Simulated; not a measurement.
## Optical response of a layer of HfS2 (model structure)

A sheet has no bulk dielectric constant, so the results for HfS2 (model structure) are given per area. The cell was made here by substitution or stacking, whether or not such a phase is known.

Method: DFT, PBE, plane-wave PAW, default files, scalar-relativistic, independent-particle optical response without local fields.

**1. The starting structure**

The cell holds 3 atoms: 1 Hf and 2 S. Cell: a = 3.536 Å, b = 3.536 Å, c = 29.703 Å, α = 90.0°, β = 90.0°, γ = 120.0°. All Ti replaced by Hf in a single layer of TiS2. Vacuum lies along c. The height across the vacuum is the one that the program set for its solve, not the one typed.

Coordinates:

```cif
data_structure
_symmetry_space_group_name_H-M 'P 1'
_symmetry_Int_Tables_number 1
_cell_length_a 3.5365
_cell_length_b 3.5365
_cell_length_c 29.7028
_cell_angle_alpha 90.000
_cell_angle_beta 90.000
_cell_angle_gamma 120.000
_cell_volume 321.72
loop_
_atom_site_label
_atom_site_type_symbol
_atom_site_fract_x
_atom_site_fract_y
_atom_site_fract_z
_atom_site_occupancy
Hf1 Hf 0.00000 0.00000 0.31727 1
S2 S 0.33333 0.66667 0.26759 1
S3 S 0.66667 0.33333 0.36695 1
```

**2. Relaxation**

The structure was built or cut out here, so it is relaxed before any spectrum is computed.

This step: DFT, PBE, plane-wave PAW, default files, scalar-relativistic, relaxation.

Input file input.yaml:

```yaml
crystal:
  lattice:
    - [3.53649189, 0.0, 0.0]
    - [-1.76824595, 3.06269182, 0.0]
    - [0.0, 0.0, 18.8475]
  atoms:
    - { symbol: Hf, position: [0.0, 0.0, 0.5] }
    - { symbol: S, position: [0.33333333, 0.66666667, 0.42170327] }
    - { symbol: S, position: [0.66666667, 0.33333333, 0.57829673] }
  periodic: [true, true, false]
kpoints:
  mp_grid: { grid: [9, 9, 1] }
scf:
  occupations: { method: fermi_dirac, width: 0.05 }
hamiltonian:
  xc: pbe
  pseudopotentials: { kind: paw }
output:
  forces: true
  stress: true
relax:
  f_tol: 0.02
  max_steps: 50
  cell: {}
```

Started as:

```bash
$ dft run input.yaml --threads 4 --pin off --max-ram 8192MiB --backend cpu --events-out ev --progress --plain --runs-dir out
```

Numbers of over 12 decimals in the logs are rounded to 6 here.

What it wrote:

```text
Warning: crystal.periodic: the lattice vector that does not repeat stood 0.000° off the slab's normal, 18.848 Å along it as the deck builds it. The run solves the slab on a vector along the normal, 29.703 Å long, with every atom where it was (on the deck's vector they left 15.90 Å outside them, and the widest stretch free of ions among them is 1.48 Å). A fractional position that the run reports is one of the run's ce [...]
crystal.periodic: the lattice vector that does not repeat stood 0.000° off the slab's normal, 18.848 Å along it as the deck builds it. The run solves the slab on a vector along the normal, 29.703 Å long, with every atom where it was (on the deck's vector they left 15.90 Å outside them, and the widest stretch free of ions among them is 1.48 Å). A fractional position that the run reports is one of the run's cell, which [...]
Engine: dft, x86_64-unknown-linux-gnu
Pseudopotentials: kind: paw
Pseudopotential: Hf, paw, valence charge 26, recommended cutoff 420 eV (normal), Hf.paw
Pseudopotential: S, paw, valence charge 6, recommended cutoff 420 eV (normal), S.paw
Functional definition: PBE
  parameter kappa = 0.804
  parameter beta = 0.066725
  exchange = pbe_x(kappa = kappa, mu = beta*pi^2/3)
  correlation = pbe_c(beta = beta)
Crystal: 3 atoms, lattice volume = 321.716 Å³
Basis set: ecut = 420 eV, 6249 PW (Γ), exchange–correlation on 48×48×400 points (8 copies of the dense FFT grid, shifted against one another)
Bands: 23, of which v1, the nominal top of the filled ones, is band 19 counted from 1 (18 counted from 0)
Symmetry: 12 space group operations
Space group: P-3m1 (ITA 164), of the structure as read, at distance tolerance 6.9e-5 Å
k-points: 12 of 81
Non-local potential: Hf, projectors of the file, l = 0: 3, l = 1: 2, l = 2: 2, l = 3: 3
Non-local potential: S, projectors of the file, l = 0: 2, l = 1: 2, l = 2: 2
PAW form: soft (Blöchl's): semilocal exchange-correlation on the pseudo side does not see the compensation charge
PAW one-centre angular grid: Hf, 590 points (default); XC on 64 Gauss nodes
PAW one-centre angular grid: S, 110 points (default); XC on 64 Gauss nodes
Initial density: superposition of atomic densities (neutral atoms: chi_scale 0, normalization atom), corrected by the library's trained network
Initial wavefunctions: pseudopotential atomic-orbital guess
Functional: x = pbe(κ = 0.804, μ = 0.219515), c = pbe(β = 0.066725)
SCF iter   1: F=—  HF=-17530.125711 eV  |F-HF|=—  |Δ(HF+E_count)|=         —  Δρ=7.14e-4  dr2=3.29e-3  ethr=1.77e-3  ⟨swp⟩=12.9  Hψ=2066  notcnv=0
preconditioner: auto → Resta (q_TF=auto, 1.911 Å⁻¹)  ε∞=1.9  [insulator: Δε(μ)=0.970 eV  Ē_g=11.766 eV  σ=0.050 eV  W_gap=1.00  n_scr=18 (ndim 8)  ℏωp=11.3 eV  f_vac=0.781  D(μ)=0.00/eV (n_scr^D=0)  ε∞_Penn≈1.9  vacuum switching on, ρ_ref=1.0e-2 e/Å³]
SCF iter   2: F=—  HF=-17530.125815 eV  |F-HF|=—  |Δ(HF+E_count)|=   1.04e-4  Δρ=4.32e-4  dr2=6.76e-4  ethr=8.66e-6  ⟨swp⟩=3.8  Hψ=936  notcnv=0
SCF iter   3: F=—  HF=-17530.126049 eV  |F-HF|=—  |Δ(HF+E_count)|=   2.33e-4  Δρ=2.01e-4  dr2=1.34e-4  ethr=1.78e-6  ⟨swp⟩=3.0  Hψ=468  notcnv=0
SCF iter   4: F=—  HF=-17530.126271 eV  |F-HF|=—  |Δ(HF+E_count)|=   2.22e-4  Δρ=9.21e-5  dr2=2.27e-5  ethr=3.52e-7  ⟨swp⟩=3.4  Hψ=547  notcnv=0
SCF iter   5: F=—  HF=-17530.126262 eV  |F-HF|=—  |Δ(HF+E_count)|=   8.81e-6  Δρ=2.28e-5  dr2=2.11e-6  ethr=5.96e-8  ⟨swp⟩=3.4  Hψ=657  notcnv=0
SCF iter   6: F=—  HF=-17530.126269 eV  |F-HF|=—  |Δ(HF+E_count)|=   7.16e-6  Δρ=8.97e-6  dr2=1.89e-7  ethr=5.54e-9  ⟨swp⟩=3.1  Hψ=575  notcnv=0
SCF iter   7: F=-17530.126270 eV  HF=-17530.126270 eV  |F-HF|=7.24e-9  |Δ(HF+E_count)|=   1.65e-7  Δρ=2.86e-6  dr2=2.44e-8  ethr=2.63e-10  ⟨swp⟩=7.1  Hψ=1435  notcnv=0
SCF 1 converged in 7 iterations: F = -17530.126270 eV  dr2 = 2.44e-8
  greatest PAW one-centre occupation: 0.999 electrons in one spin orbital (limit 2), on the Hf atom at site 0 (counted from 0), in its partial waves of l = 0
relax step   1: F+E_penalty+E_count = -17530.12626959 eV  Δ(F+E_penalty+E_count) = +0.000e0 eV  max|allowed force component| = 2.822e-1 eV/Å  Δτ_max = 0.0000 Å  P = +4.061 N/m  Ω = 321.716 Å³  fix = [c, alpha, beta]  reactions: c +0.000 N/m  (7 SCF iters, dr2 threshold 1.00e-7 eV, accepted)
Crystal: 3 atoms, lattice volume = 343.851 Å³
Basis set: ecut = 420 eV, 6591 PW (Γ), exchange–correlation on 48×48×400 points (8 copies of the dense FFT grid, shifted against one another)
Initial density: handed on by an earlier stage of this run
Initial wavefunctions: those handed on with the density
iter 1 solved again at ethr=9.60e-5 eV; its pass at ethr=3.10e-3 eV (dr2=3.65e-2 eV) is discarded
SCF iter   1: F=—  HF=-17530.212903 eV  |F-HF|=—  |Δ(HF+E_count)|=         —  Δρ=1.80e-3  dr2=3.80e-2  ethr=9.60e-5  ⟨swp⟩=3.2  Hψ=2415  notcnv=0
preconditioner: auto → none  [insulator: Δε(μ)=1.354 eV  Ē_g=11.667 eV  σ=0.050 eV  W_gap=1.00  n_scr=16 (ndim 8)  ℏωp=11.0 eV  f_vac=0.785  D(μ)=0.00/eV (n_scr^D=0)  ε∞_Penn≈1.9]
SCF iter   2: F=—  HF=-17530.211802 eV  |F-HF|=—  |Δ(HF+E_count)|=   1.10e-3  Δρ=1.69e-3  dr2=3.80e-2  ethr=9.60e-5  ⟨swp⟩=4.0  Hψ=548  notcnv=0
SCF iter   3: F=—  HF=-17530.204158 eV  |F-HF|=—  |Δ(HF+E_count)|=   7.64e-3  Δρ=5.21e-4  dr2=1.17e-3  ethr=9.60e-5  ⟨swp⟩=2.8  Hψ=437  notcnv=0
SCF iter   4: F=—  HF=-17530.204089 eV  |F-HF|=—  |Δ(HF+E_count)|=   6.90e-5  Δρ=1.68e-4  dr2=5.50e-5  ethr=3.09e-6  ⟨swp⟩=3.2  Hψ=547  notcnv=0
SCF iter   5: F=—  HF=-17530.204155 eV  |F-HF|=—  |Δ(HF+E_count)|=   6.66e-5  Δρ=5.01e-5  dr2=4.40e-6  ethr=1.45e-7  ⟨swp⟩=2.8  Hψ=574  notcnv=0
SCF iter   6: F=—  HF=-17530.204158 eV  |F-HF|=—  |Δ(HF+E_count)|=   2.92e-6  Δρ=1.71e-5  dr2=6.86e-7  ethr=1.16e-8  ⟨swp⟩=3.0  Hψ=622  notcnv=0
SCF iter   7: F=-17530.204157 eV  HF=-17530.204157 eV  |F-HF|=1.23e-8  |Δ(HF+E_count)|=   5.83e-7  Δρ=3.14e-6  dr2=1.29e-8  ethr=7.89e-10  ⟨swp⟩=6.9  Hψ=1507  notcnv=0
SCF 2 converged in 7 iterations: F = -17530.204157 eV  dr2 = 1.29e-8
relax step   2: F+E_penalty+E_count = -17530.20415748 eV  Δ(F+E_penalty+E_count) = -7.789e-2 eV  max|allowed force component| = 2.059e-2 eV/Å  Δτ_max = 0.0295 Å  P = -0.161 N/m  Ω = 343.851 Å³  energy of the carried Pulay correction = -6.550e-4 eV  fix = [c, alpha, beta]  reactions: c -0.000 N/m  (7 SCF iters, dr2 threshold 3.00e-7 eV, accepted)
Crystal: 3 atoms, lattice volume = 343.178 Å³
iter 1 solved again at ethr=2.97e-7 eV; its pass at ethr=3.10e-3 eV (dr2=1.13e-4 eV) is discarded
SCF iter   1: F=—  HF=-17530.204295 eV  |F-HF|=—  |Δ(HF+E_count)|=         —  Δρ=7.91e-5  dr2=1.01e-4  ethr=2.97e-7  ⟨swp⟩=3.9  Hψ=2013  notcnv=0
preconditioner: auto → none  [insulator: Δε(μ)=1.329 eV  Ē_g=11.675 eV  σ=0.050 eV  W_gap=1.00  n_scr=16 (ndim 8)  ℏωp=11.0 eV  f_vac=0.783  D(μ)=0.00/eV (n_scr^D=0)  ε∞_Penn≈1.9]
SCF iter   2: F=—  HF=-17530.204301 eV  |F-HF|=—  |Δ(HF+E_count)|=   5.38e-6  Δρ=9.22e-5  dr2=1.22e-4  ethr=2.66e-7  ⟨swp⟩=3.8  Hψ=598  notcnv=0
SCF iter   3: F=—  HF=-17530.204274 eV  |F-HF|=—  |Δ(HF+E_count)|=   2.68e-5  Δρ=1.39e-5  dr2=7.82e-7  ethr=2.66e-7  ⟨swp⟩=2.2  Hψ=374  notcnv=0
SCF iter   4: F=—  HF=-17530.204300 eV  |F-HF|=—  |Δ(HF+E_count)|=   2.67e-5  Δρ=6.46e-6  dr2=1.16e-7  ethr=2.06e-9  ⟨swp⟩=3.9  Hψ=724  notcnv=0
SCF iter   5: F=—  HF=-17530.204300 eV  |F-HF|=—  |Δ(HF+E_count)|=   2.46e-9  Δρ=2.53e-6  dr2=1.66e-8  ethr=1.01e-10  ⟨swp⟩=6.9  Hψ=1508  notcnv=0
SCF iter   6: F=-17530.204300 eV  HF=-17530.204300 eV  |F-HF|=1.54e-9  |Δ(HF+E_count)|=   7.25e-9  Δρ=7.43e-7  dr2=1.79e-9  ethr=4.38e-11  ⟨swp⟩=4.9  Hψ=1170  notcnv=0
SCF 3 converged in 6 iterations: F = -17530.204300 eV  dr2 = 1.79e-9
relax step   3: F+E_penalty+E_count = -17530.20430049 eV  Δ(F+E_penalty+E_count) = -1.430e-4 eV  max|allowed force component| = 9.629e-3 eV/Å  Δτ_max = 0.0010 Å  P = +0.001 N/m  Ω = 343.178 Å³  energy of the carried Pulay correction = -6.358e-4 eV  fix = [c, alpha, beta]  reactions: c +0.000 N/m  (6 SCF iters, dr2 threshold 3.84e-8 eV, accepted)
Basis set: ecut = 420 eV, 6591 PW (Γ), exchange–correlation on 50×50×400 points (8 copies of the dense FFT grid, shifted against one another)
Initial wavefunctions: pseudopotential atomic-orbital guess (no wavefunctions were taken with the density)
iter 1 solved again at ethr=7.44e-8 eV; its pass at ethr=3.10e-3 eV (dr2=2.83e-5 eV) is discarded
SCF iter   1: F=—  HF=-17530.204996 eV  |F-HF|=—  |Δ(HF+E_count)|=         —  Δρ=3.01e-5  dr2=4.12e-7  ethr=7.44e-8  ⟨swp⟩=6.5  Hψ=3504  notcnv=0
preconditioner: auto → none  [insulator: Δε(μ)=1.331 eV  Ē_g=11.674 eV  σ=0.050 eV  W_gap=1.00  n_scr=16 (ndim 8)  ℏωp=11.0 eV  f_vac=0.783  D(μ)=0.00/eV (n_scr^D=0)  ε∞_Penn≈1.9]
SCF iter   2: F=—  HF=-17530.204990 eV  |F-HF|=—  |Δ(HF+E_count)|=   6.52e-6  Δρ=1.81e-5  dr2=4.88e-7  ethr=1.08e-9  ⟨swp⟩=3.6  Hψ=735  notcnv=0
SCF iter   3: F=—  HF=-17530.204991 eV  |F-HF|=—  |Δ(HF+E_count)|=   1.42e-6  Δρ=9.78e-6  dr2=1.59e-7  ethr=1.08e-9  ⟨swp⟩=2.9  Hψ=584  notcnv=0
SCF iter   4: F=—  HF=-17530.204992 eV  |F-HF|=—  |Δ(HF+E_count)|=   9.34e-7  Δρ=5.22e-6  dr2=6.81e-8  ethr=4.19e-10  ⟨swp⟩=3.2  Hψ=543  notcnv=0
SCF iter   5: F=—  HF=-17530.204993 eV  |F-HF|=—  |Δ(HF+E_count)|=   4.10e-7  Δρ=2.19e-6  dr2=4.45e-9  ethr=1.79e-10  ⟨swp⟩=3.0  Hψ=450  notcnv=0
SCF iter   6: F=—  HF=-17530.204993 eV  |F-HF|=—  |Δ(HF+E_count)|=   1.54e-7  Δρ=6.01e-7  dr2=3.96e-10  ethr=1.17e-11  ⟨swp⟩=3.2  Hψ=617  notcnv=0
SCF iter   7: F=-17530.204993 eV  HF=-17530.204993 eV  |F-HF|=1.19e-9  |Δ(HF+E_count)|=   2.57e-8  Δρ=8.34e-8  dr2=6.84e-12  ethr=1.00e-12  ⟨swp⟩=8.3  Hψ=2247  notcnv=0
SCF 4 converged in 7 iterations: F = -17530.204993 eV  dr2 = 6.84e-12
relax step   4: F+E_penalty+E_count = -17530.20499276 eV  Δ(F+E_penalty+E_count) = -6.923e-4 eV  max|allowed force component| = 9.187e-3 eV/Å  Δτ_max = 0.0000 Å  P = +0.004 N/m  Ω = 343.178 Å³  fix = [c, alpha, beta]  reactions: c +0.000 N/m  stress off target by 3.67e-3 N/m on what of the cell is left free  SCF on the basis re-selected at this cell (its energy is not comparable with the rows above)  (7 SCF iters)
basis re-selected at this cell: Δ(F+E_penalty+E_count) = -6.923e-4 eV, ΔP = +0.003 N/m vs the last step (what re-selecting the basis moved, of the pressure what is left beyond the Pulay correction that the steps carried, after the strain that the cell walked since its last selection, with what the two solves' SCF thresholds leave and, on support functions, any second-order correction that the steps lacked; it is no measure of the basis error at this ecutwfc). The dense FFT grid was sized anew with the basis: this SCF ran on 25×25×200 points, the steps before it on 24×24×200, so part of this shift can come from that change (see relax.cell in the input reference). [rest of the remark cut]
SCF converged after 7 iterations
Free energy (F): -17530.204993 eV
Harris-Foulkes:  -17530.204993 eV  (|F-HF|=1.19e-9)
Internal energy: -17530.204993 eV  (E = F + TS)
E sigma→0 (E₀):  -17530.204993 eV
Entropy (-TS):   -0.000000 eV (-0.000 meV/atom)
Fermi energy:    -5.770263 eV
--- Per-component energies (eV) ---
  E_band       = -791.500757
  E_kinetic    = 633.029812
  E_local      = -77973.943617  (includes V_loc(G=0)·N_el)
  E_nonlocal   = -1187.009189
  E_hartree    = 38380.427613
  E_xc         = -493.559769
  E_vxc        = -440.036636  (∫ρ·V_xc dr)
  E_paw        = -8127.196912  (= ΣΔE_a)
  E_vpaw       = 1415.603849  (= ΣTr[D̂ρ^β])
  E_aug_tail   = 0.000002  (compensation charges beyond the density's cutoff)
  E_ewald      = 31238.047068
  E_smearing   = -0.000000  (= −TS)
  E_closure    = 0.000000  (closes the sum)
  Σ components = -17530.204993   (vs F -17530.204993, Δ=0.00e0)
--- Forces (eV/Å), atoms counted from 1 ---
  atom   1  Hf     0.00000000    -0.00000000     0.00000000
  atom   2  S      0.00000000     0.00000000    -0.00918679
  atom   3  S     -0.00000000    -0.00000000     0.00918679
  max |Σ_I F_I| component: 9.25e-18 eV/Å
--- 2D stress c σ (N/m, compression-positive) ---
        0.003673      -0.000000      -0.000000
       -0.000000       0.003673      -0.000000
       -0.000000      -0.000000       0.000000
  P = ½ c Tr σ = 0.0037 N/m
--- Relaxed structure (3 steps of the walk, 3 accepted, 1 SCFs on fresh bases) ---
  F+E_penalty+E_count = -17530.20499276 eV   max|allowed force component| = 9.187e-3 eV/Å   (the final SCF, on the basis selected at the relaxed cell)
  cell:  # Å, volume = 343.1785 Å³
    - [3.652549, 2.9814861380228175e-9, 0]
    - [-1.826275, 3.163200, 0]
    - [0, 0, 29.702790]
  atoms:
    - { symbol: Hf, position: [0, 0, 0.317268] }
    - { symbol: S, position: [0.333333, 0.666667, 0.268614] }
    - { symbol: S, position: [0.666667, 0.333333, 0.365923] }
```

The job ended after 13 s (4 threads of Intel Xeon Platinum 8488C (Sapphire Rapids), shared host; peak memory 0.69 GiB; 23 s of CPU time).

With the open boundary the program solves in a cell lengthened to 29.7 Å along the normal; volumes below are of that cell.

Step by step:

| step | energy less that of the first step (eV) | largest force component (eV/Å) | volume (Å³) |
| --- | --- | --- | --- |
| 1 | 0.0000 | 0.2822 | 321.72 |
| 2 | -0.0779 | 0.0206 | 343.85 |
| 3 | -0.0780 | 0.0096 | 343.18 |
| 4* | -0.0787 | 0.0092 | 343.18 |

Relaxation steps marked * repeat the geometry before them on a plane-wave basis chosen anew for their cell, so energy and pressure can jump there.

Forces are held to the 12 operations that the run works with; a distortion that breaks them can't arise in this run.

| cell as run | before | after | change |
| --- | --- | --- | --- |
| a (Å) | 3.536 | 3.653 | +3.3 % |
| b (Å) | 3.536 | 3.653 | +3.3 % |

The atoms that moved most (Å, along periodic axes as changes of fractional coordinates times the final cell, across vacuum about the mean position):

| atom | dx | dy | dz | length |
| --- | --- | --- | --- | --- |
| S3 | 0.000 | 0.000 | -0.031 | 0.031 |
| S2 | 0.000 | 0.000 | 0.031 | 0.031 |

The relaxed structure:

```xyz
3
Lattice="3.6525 0.0000 0.0000 -1.8263 3.1632 0.0000 0.0000 0.0000 29.7028" Properties=species:S:1:pos:R:3
Hf    0.0000    0.0000    9.4238
S     0.0000    2.1088    7.9786
S     1.8263    1.0544   10.8689
```

The relaxation ends with a largest force component of 0.0092 eV/Å.

**3. Ground state and bands**

First the ground state: is it a metal or has it a gap?

This step: DFT, PBE, plane-wave PAW, default files, scalar-relativistic, ground state.

The cell differs from the one that the last finished run ended in (c 29.703 → 17.890 Å).

Input file input.yaml:

```yaml
crystal:
  lattice:
    - [3.6525492013, 3.0e-09, 0.0]
    - [-1.8262746032, 3.1632003954, 0.0]
    - [0.0, 0.0, 17.89]
  atoms:
    - { symbol: Hf, position: [0.0, 0.0, 0.5] }
    - { symbol: S, position: [0.3333333333, 0.6666666667, 0.4192190884] }
    - { symbol: S, position: [0.6666666667, 0.3333333333, 0.5807809116] }
kpoints:
  mp_grid: { grid: [8, 8, 1] }
  band_path:
    path:
      - [0.0, 0.0, 0.0]
      - [0.5, 0.0, 0.0]
      - [0.33333333, 0.33333333, 0.0]
      - [0.0, 0.0, 0.0]
    npoints: 20
scf:
  occupations: { method: fermi_dirac, width: 0.05 }
  n_extra_bands: 7
hamiltonian:
  xc: pbe
  pseudopotentials: { kind: paw }
output:
  forces: true
  stress: true
  populations: true
  write_bands: true
```

What it wrote:

```text
[...]
Crystal: 3 atoms, lattice volume = 206.696 Å³
Basis set: ecut = 420 eV, 3935 PW (Γ), exchange–correlation on 50×50×240 points (8 copies of the dense FFT grid, shifted against one another)
Bands: 26, of which v1, the nominal top of the filled ones, is band 19 counted from 1 (18 counted from 0)
Symmetry: 12 space group operations
[...]
k-points: 10 of 64
[...]
SCF iter   1: F=—  HF=-17530.203974 eV  |F-HF|=—  |Δ(HF+E_count)|=         —  Δρ=9.37e-4  dr2=2.40e-3  ethr=1.77e-3  ⟨swp⟩=7.5  Hψ=1322  notcnv=0  defer=2
[...]
SCF iter   7: F=-17530.204043 eV  HF=-17530.204043 eV  |F-HF|=2.22e-8  |Δ(HF+E_count)|=   3.67e-7  Δρ=1.35e-6  dr2=4.72e-9  ethr=2.63e-10  ⟨swp⟩=13.0  Hψ=1310  notcnv=0
SCF 1 converged in 7 iterations: F = -17530.204043 eV  dr2 = 4.72e-9
[...]
NSCF: frozen V_eff on 61 k-points
SCF converged after 7 iterations
Free energy (F): -17530.204043 eV
[...]
Internal energy: -17530.204043 eV  (E = F + TS)
E sigma→0 (E₀):  -17530.204043 eV
Entropy (-TS):   -0.000000 eV (-0.000 meV/atom)
Fermi energy:    -0.800741 eV
[...]
--- Forces (eV/Å), atoms counted from 1 ---
  atom   1  Hf     0.00000000     0.00000000     0.00000000
  atom   2  S      0.00000000    -0.00000000    -0.00812402
  atom   3  S     -0.00000000     0.00000000     0.00812402
  max |Σ_I F_I| component: 5.27e-31 eV/Å
--- Stress (GPa, compression-positive) ---
        0.007257       0.000000       0.000000
        0.000000       0.007257       0.000000
        0.000000       0.000000       0.018297
  P = ⅓ Tr σ = 0.0109 GPa (0.109 kbar)
--- Band table (eV; the first three rows and the last of 10) ---
  k-point 0: bands = [... 15 lower, -4.0417, -2.2644, -1.4400, -1.4400, 0.6324, 0.6324, 1.3819, 3.8699, ... 3 higher]
  k-point 1: bands = [... 15 lower, -3.9523, -2.4124, -1.9721, -1.8195, 0.6118, 1.1215, 1.7102, 3.5796, ... 3 higher]
  k-point 2: bands = [... 15 lower, -3.7939, -3.7736, -2.3218, -1.9330, 0.2602, 1.8861, 2.2458, 3.5900, ... 3 higher]
  k-point 9: bands = [... 15 lower, -4.3850, -3.4424, -3.2942, -2.9516, 1.1613, 2.1492, 2.3724, 4.1457, ... 3 higher]
--- Löwdin populations: 3 sites ---
  site symbol       q [e]
     0     Hf     25.2096
     1      S      6.3211
     2      S      6.3211
  spilling = 0.003899 (of n_electrons = 38.000000)
```

Elapsed: 4.6 s, on 4 threads; peak memory 0.56 GiB; 9.4 s of CPU time.

Reading the cycles: dr2 is the Hartree energy of the density residual (eV), the measure of convergence; HF is the Harris–Foulkes estimate of the energy, which meets the free energy F at convergence.

This step gave:

| Property | Result |
| --- | --- |
| free energy | -17530.2040 eV |
| Fermi energy | -0.8007 eV |
| gap by band count | 1.311 eV |
| electrons | 38 |
| symmetry operations | 12 |
| gap on the path | 1.311 eV |
| least direct gap on the path | 2.072 eV |

There is a gap, 1.31 eV on the path, so no carriers' term is needed. The cell is left with forces up to 0.01 eV/Å after its relaxation.

Electronic bands along the path, in eV, zero at the Fermi level; v1 is the highest filled band, c1 the lowest empty one:

| point | v4 | v3 | v2 | v1 | c1 | c2 | c3 | c4 |
| --- | --- | --- | --- | --- | --- | --- | --- | --- |
| Γ | -3.24 | -1.46 | -0.64 | -0.64 | 1.43 | 1.43 | 2.18 | 4.67 |
| halfway | -2.99 | -2.97 | -1.52 | -1.13 | 1.06 | 2.69 | 3.05 | 4.39 |
| M | -3.02 | -2.86 | -1.88 | -1.69 | 0.67 | 3.44 | 3.49 | 5.58 |
| halfway | -2.99 | -2.82 | -2.48 | -1.97 | 1.49 | 3.19 | 3.28 | 4.98 |
| K | -4.01 | -2.44 | -2.44 | -2.38 | 2.14 | 2.99 | 2.99 | 5.27 |
| halfway | -3.29 | -2.73 | -2.17 | -1.17 | 1.78 | 2.04 | 3.46 | 4.39 |
| Γ | -3.24 | -1.46 | -0.64 | -0.64 | 1.43 | 1.43 | 2.18 | 4.67 |

(Part 1 of 2 ends here.)

[Logs are printed without paths, hosts, clocks, repeated set-up lines and the standing remarks that a program may print on its own settings, such as how far it seeks lower states.]

[Hosts, paths, dates, database ids (printed as entryN), source tags and the programs' standing remarks are cut or masked in the printed files.]
